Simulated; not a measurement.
# H_O in LaOF (P4/nmm), charge 0, part 2 of 2

How does the lattice of LaOF (P4/nmm) respond to H_O at charge 0, and which states lie at the filling edge? The model is a cell of 48 host atoms with 1 O taken out and 1 H put in.

Plane-wave PAW DFT, r2SCAN; relaxation and single points of a defect supercell.

So far: The starting structure; Relaxing the atoms, r2SCAN.

**3. Single point**

Level of this step: plane-wave PAW DFT, r2SCAN; single point of a neutral defect supercell on the structure relaxed with r2SCAN.

Defect states can disperse in a cell of this size, so the energy is taken again at a 2×2×2 shifted mesh, on the relaxed structure. This run also reports how far each state near the gap is spread, and the spin density at the nuclei.

The sampling is now a 2×2×2 shifted mesh.

q0_M1.point/input.yaml

```yaml
crystal:
  checkpoint: "../q0_M1.relax_smeared.run"
  host: checkpoint
basis:
  ecutwfc: 500
  xc_grid: 2
hamiltonian:
  xc: r2scan
kpoints:
  mp_grid: { grid: [2, 2, 2], shift: [0.5, 0.5, 0.5] }
magnetization:
  spin_polarized: true
  initial_magnetization: 1
  spin_locking: { lock_magnetization: hard }
scf:
  occupations: { method: fermi_dirac, width: 0.01 }
  max_iter: 80
output:
  forces: true
  eigenvalues: true
  charged_corrections:
    epsilon: [3.78, 3.78, 3.33]
    static_epsilon: [17.99, 17.99, 12.96]
    defect_position: [0.5, 0.5, 0.75]
  eigenstates: { localisation: true }
  populations: true
  efg: {}
checkpoint:
  read: "../q0_M1.relax_smeared.run"
  write: "../q0_M1.point.run"
  compress: false
  write_wavefunctions: false
  write_every: 100000
```

Launch:

```bash
$ dft run input.yaml --threads 4 --pin off --max-ram 7536MiB --backend cpu --events-out ev --progress --plain --runs-dir out
```

Numbers of over 12 decimals in the logs are rounded to 6 here.

Output:

```text
[...]
crystal.checkpoint: the structure is that of <dir>, a `relax` run, at its step 10: its result, under r2scan at a charge of 0 e; 48 atoms read, 0 with a starting moment; crystal.structure_sha256 for this input is
La: projections on atomic orbitals take those of the free atom [Kr 4d10] 4f0 5s2 5p6 5d1 6s2, of charge +0.00 (hamiltonian.pseudopotentials.projection_atoms); the dataset's partial waves leave at most 1.9e-5 of an orbital's norm unspanned inside its sphere
La: output.efg is read without spin–orbit coupling, which moves field gradients at and beside such atoms by some per cent and up to a factor of two; PAW files take it under magnetization.noncollinear and magnetization.spin_orbit
[...]
Crystal: 48 atoms, lattice volume = 774.560 Å³
Basis set: ecut = 500 eV, 19643 PW (Γ), exchange–correlation on 120×120×180 points (8 copies of the dense FFT grid, shifted against one another)
Bands: 238, of which v1, the nominal top of the filled ones, is band 190 counted from 1 (189 counted from 0)
Symmetry: 1 space group operations
[...]
k-points: 4 of 8 (time reversal used)
[...]
Stability of the state it starts from, as read at its close in the collinear treatment: not read, because the mixer in use, unlike msr1, does not test its closes by its own steps (another_mixer); its run was given moments
Starting moments: Σ|m| = 1 μB on 48 of 48 sites; this step starts from the density that it was given
[...]
SCF iter  12: F=-121843.651826 eV  HF=-121843.651826 eV  |F-HF|=1.42e-8  |Δ(HF+E_count)|=   5.29e-8  Δρ=5.00e-7 (↑5.00e-7 ↓4.94e-7)  dr2=5.84e-9  dr2_τ=9.92e-11  dr2_m=1.19e-10  M=1.000 μB ∫|m|=1.042 μB  ethr=7.73e-12  ⟨swp⟩=5.2  Hψ=5653  notcnv=0
SCF 1 converged in 12 iterations: F = -121843.651826 eV  dr2 = 5.84e-9
[...]
this state was not tested for a lower state beside it, because the mixer in use, unlike msr1, does not test its closes by its own steps (another_mixer; see scf.mixing.algorithm and scf.lower_state_search)
SCF converged after 12 iterations
Magnetization: 1.0000 μB (190.0000 up, 189.0000 down)
Absolute magnetization: 1.0456 μB (∫|ρ↑−ρ↓|, with the PAW one-centre terms)
[...]
Per-site moments (μB) at R_I (Å): [(0.000231953, 0.987480), (0.000164192, 0.983377), (1.9101506656249018e-5, 0.983102), [... 45 left out ...]
Free energy (F): -121843.651826 eV
[...]
Internal energy: -121843.651826 eV  (E = F + TS)
E sigma→0 (E₀):  -121843.651826 eV
Fermi energy:    12.271006 (↑ 12.280950, ↓ 10.123502) eV
[...]
--- Forces (eV/Å), atoms counted from 1 ---
  atom   1  La     0.00926955     0.00070978    -0.08768494
  atom   2  La    -0.00191078     0.00778252     0.03469514
  [... 7 atoms left out ...]
  atom  10  O      0.02566491     0.01682783    -0.12551653
  [... 8 atoms left out ...]
  atom  19  La     0.05340011    -0.00014049    -0.03187097
  [... 2 atoms left out ...]
  atom  22  O      0.02595699    -0.02029632    -0.12717522
  [... 9 atoms left out ...]
  atom  32  La     0.05047571     0.06702632     0.15299666
  [... 1 atom left out ...]
  atom  34  O      0.02054120    -0.06204070    -0.15575411
  [... 7 atoms left out ...]
  atom  42  F     -0.01012438     0.00113565     0.03250071
  atom  43  La    -0.09551065     0.00221569    -0.02644637
  atom  44  La     0.04615399    -0.06015792     0.15133582
  atom  45  H      0.02441440     0.00303313     0.02367591
  atom  46  O      0.02847934     0.06054943    -0.15550929
  [... 2 atoms left out ...]
  max |Σ_I F_I| component: 3.54e-3 eV/Å
--- PAW observables at the nuclei: V_zz in 10²¹ V/m², potentials from the cell's mean, atoms counted from 1 ---
  [... 18 lines on atoms farther from the defect left out ...]
  atom  10  O  V_zz =    -0.693201   η = 0.3534   by run symmetry: allowed
            electrostatic potential = -627.036004 V   contact ρ = 2152.705439 e/Å³   contact ρ_s (e/Å³): all electrons +0.005589, valence +0.009895
  [... 16 lines on atoms farther from the defect left out ...]
  atom  19  La V_zz =    +7.869698   η = 0.2127   by run symmetry: allowed
[...]
atom  22  O  V_zz =    -0.699057   η = 0.3628   by run symmetry: allowed
[...]
atom  32  La V_zz =    +7.843101   η = 0.5035   by run symmetry: allowed
[...]
atom  34  O  V_zz =    -1.424137   η = 0.7452   by run symmetry: allowed
[...]
atom  42  F  V_zz =    +0.366559   η = 0.6027   by run symmetry: allowed
[...]
atom  43  La V_zz =    +9.478936   η = 0.5216   by run symmetry: allowed
[...]
atom  44  La V_zz =    +7.857006   η = 0.4956   by run symmetry: allowed
[...]
atom  45  H  V_zz =    -0.109659   η = 0.2622   by run symmetry: allowed
[...]
atom  46  O  V_zz =    -1.422139   η = 0.7643   by run symmetry: allowed
[...]
--- Band table (eV; the first three rows and the last of 8) ---
[...]
[... further k-points left out ...]
--- Löwdin populations: 48 sites ---
  site symbol       q [e]    m [muB]
     0     La      9.8920     0.0007
     1     La      9.8981     0.0007
  [... 7 atoms left out ...]
     9      O      6.5979     0.0016
  [... 8 atoms left out ...]
    18     La      9.9443     0.0415
  [... 2 atoms left out ...]
    21      O      6.5980     0.0016
  [... 9 atoms left out ...]
    31     La      9.9874     0.2168
  [... 1 atom left out ...]
    33      O      6.5716     0.0147
  [... 7 atoms left out ...]
    41      F      7.4820     0.0013
    42     La     10.0128     0.2009
    43     La      9.9873     0.2166
    44      H      1.2286    -0.0059
    45      O      6.5717     0.0147
  [... 2 atoms left out ...]
  spilling = 0.002197 (of n_electrons = 379.000000)
```

The job ended after 68 s (4 threads of AMD EPYC 9R45, shared host; peak memory 5.3 GiB).

Under r2SCAN at a 2×2×2 shifted mesh the largest force component on this structure is 0.16 eV/Å, so it isn't at rest in these settings.

From eigenstates.tsv, first k-point; energies on the run's zero. The participation number counts the atoms that a state is spread over, of 48; bands count from 0.

```csv
spin,band,energy (eV),occupation,participation,largest share on,share
down,183,7.512,1.00,12.5,O39,0.11
down,184,7.524,1.00,18.1,O9,0.10
down,185,7.534,1.00,13.1,O16,0.11
down,186,7.545,1.00,13.7,O10,0.12
down,187,7.555,1.00,19.4,O39,0.07
down,188,7.628,1.00,9.9,O40,0.13
down,189,12.619,0.00,20.4,H45,0.10
down,190,12.714,0.00,22.0,La32,0.09
down,191,12.744,0.00,20.3,H45,0.09
down,192,12.786,0.00,26.9,La37,0.07
down,193,12.904,0.00,33.5,La20,0.05
up,184,7.516,1.00,15.6,O39,0.10
up,185,7.525,1.00,13.4,O10,0.12
up,186,7.534,1.00,12.4,O16,0.11
up,187,7.550,1.00,14.7,O39,0.10
up,188,7.627,1.00,9.9,O40,0.13
up,189,11.925,1.00,13.5,H45,0.14
up,190,12.638,0.00,17.2,La32,0.11
up,191,12.700,0.00,18.4,La19,0.10
up,192,12.780,0.00,26.3,La37,0.07
up,193,12.883,0.00,31.9,La20,0.06
up,194,12.934,0.00,31.9,La19,0.07
```

Under r2SCAN at the first k-point of a 2×2×2 shifted mesh, the highest filled state is spin up, spread over 14 of 48 atoms, and the lowest empty one, 0.69 eV above it, is spin down, spread over 20 of 48 atoms.

Löwdin populations of the atoms near the centre, and their excess over far atoms of the same element, which can also hold differences between inequivalent host sites (the log counts sites from 0):

```csv
atom,distance from the centre (Å),electrons,excess
H45,0.03,1.229,-
La43,2.43,10.013,0.113
La32,2.44,9.987,0.088
La44,2.44,9.987,0.088
La19,2.48,9.944,0.045
O10,2.79,6.598,0.016
O22,2.79,6.598,0.016
F42,2.83,7.482,0.012
```

The largest moments in the atoms' spheres: La44 0.05, La32 0.05, La43 0.05, H45 0.02, O46 0.02, O34 0.02 μB.

Contact couplings A = (2/3) μ0 ge μB gN μN ρs / (2S h), for each element's most abundant magnetic isotope:

```csv
atom,isotope,distance from the centre (Å),contact spin density (e/Å³),A (MHz)
F48,19F,2.94,0.0987,61.5
La31,139La,4.74,0.378,35.6
La19,139La,2.48,0.364,34.3
F24,19F,4.98,0.0457,28.5
F35,19F,4.15,0.0421,26.2
F47,19F,4.15,0.0420,26.2
F18,19F,5.00,0.0376,23.5
H45,1H,0.03,-0.0292,-19.3
F42,19F,2.83,0.0257,16.0
La43,139La,2.43,-0.144,-13.6
```

From the caveats of place-levels on the r2SCAN run of this state at a 2×2×2 shifted mesh, each cut to its opening words:

- charge 0 (1 μB): flagged: stability check not made

**4. Outcome**

```yaml
charge: 0
total_moment: 1.00 μB, locked in the input
energy_gained_in_the_first_finished_relaxation_of_this_state_as_set_up: 1.32 eV, from the randomly displaced start
largest_displacement_from_the_ideal_sites: 0.12 Å
neighbours_of_h45: La 2.45, La 2.45, La 2.45, La 2.45, O 2.77, O 2.77, F 2.82 Å
move_of_h45_off_its_site: 0.04 Å
highest_filled_state_at_the_first_k_point: spin up, spread over 14 of 48 atoms
lowest_empty_state_at_the_first_k_point: 0.69 eV above it, spin down, spread over 20 of 48 atoms
```

At charge 0 the cell relaxes by 1.32 eV from its start (a figure that depends in part on that start) in its first finished relaxation; after the last one (r2SCAN) atoms stand up to 0.12 Å from the ideal sites; at the first k-point the highest filled state is spread over 14 of 48 atoms and the lowest empty one lies 0.69 eV above it. place-levels (r2SCAN) holds charge 0 at 1 μB, and puts (0/−1) at 4.67 eV above the valence top, with a gap of 5.04 eV. The energy fell by 1.315 eV from the randomly displaced start; against the sites as typed, F48 ends farthest off, by 0.12 Å, once the mean shift is taken out. Keep in mind: the images are only 8.2 Å apart; r2SCAN makes the gap too small and tends to spread out bound carriers; spin–orbit coupling, which can matter with heavy atoms, is left out; force components of up to 0.16 eV/Å remain in a run at the final settings.

[Logs are printed without paths, hosts, clocks, repeated set-up lines and the standing remarks that a program may print on its own settings, such as how far it seeks lower states.]

[Hosts, paths, dates, database ids (printed as entryN), source tags and the programs' standing remarks are cut or masked in the printed files.]

[A defect's name tells the site on which it was built; relaxed atoms can leave that site.]

[For some hosts the program warned that the k-mesh of the response run may be too coarse for force constants and the static dielectric constant; such warnings are not shown here.]
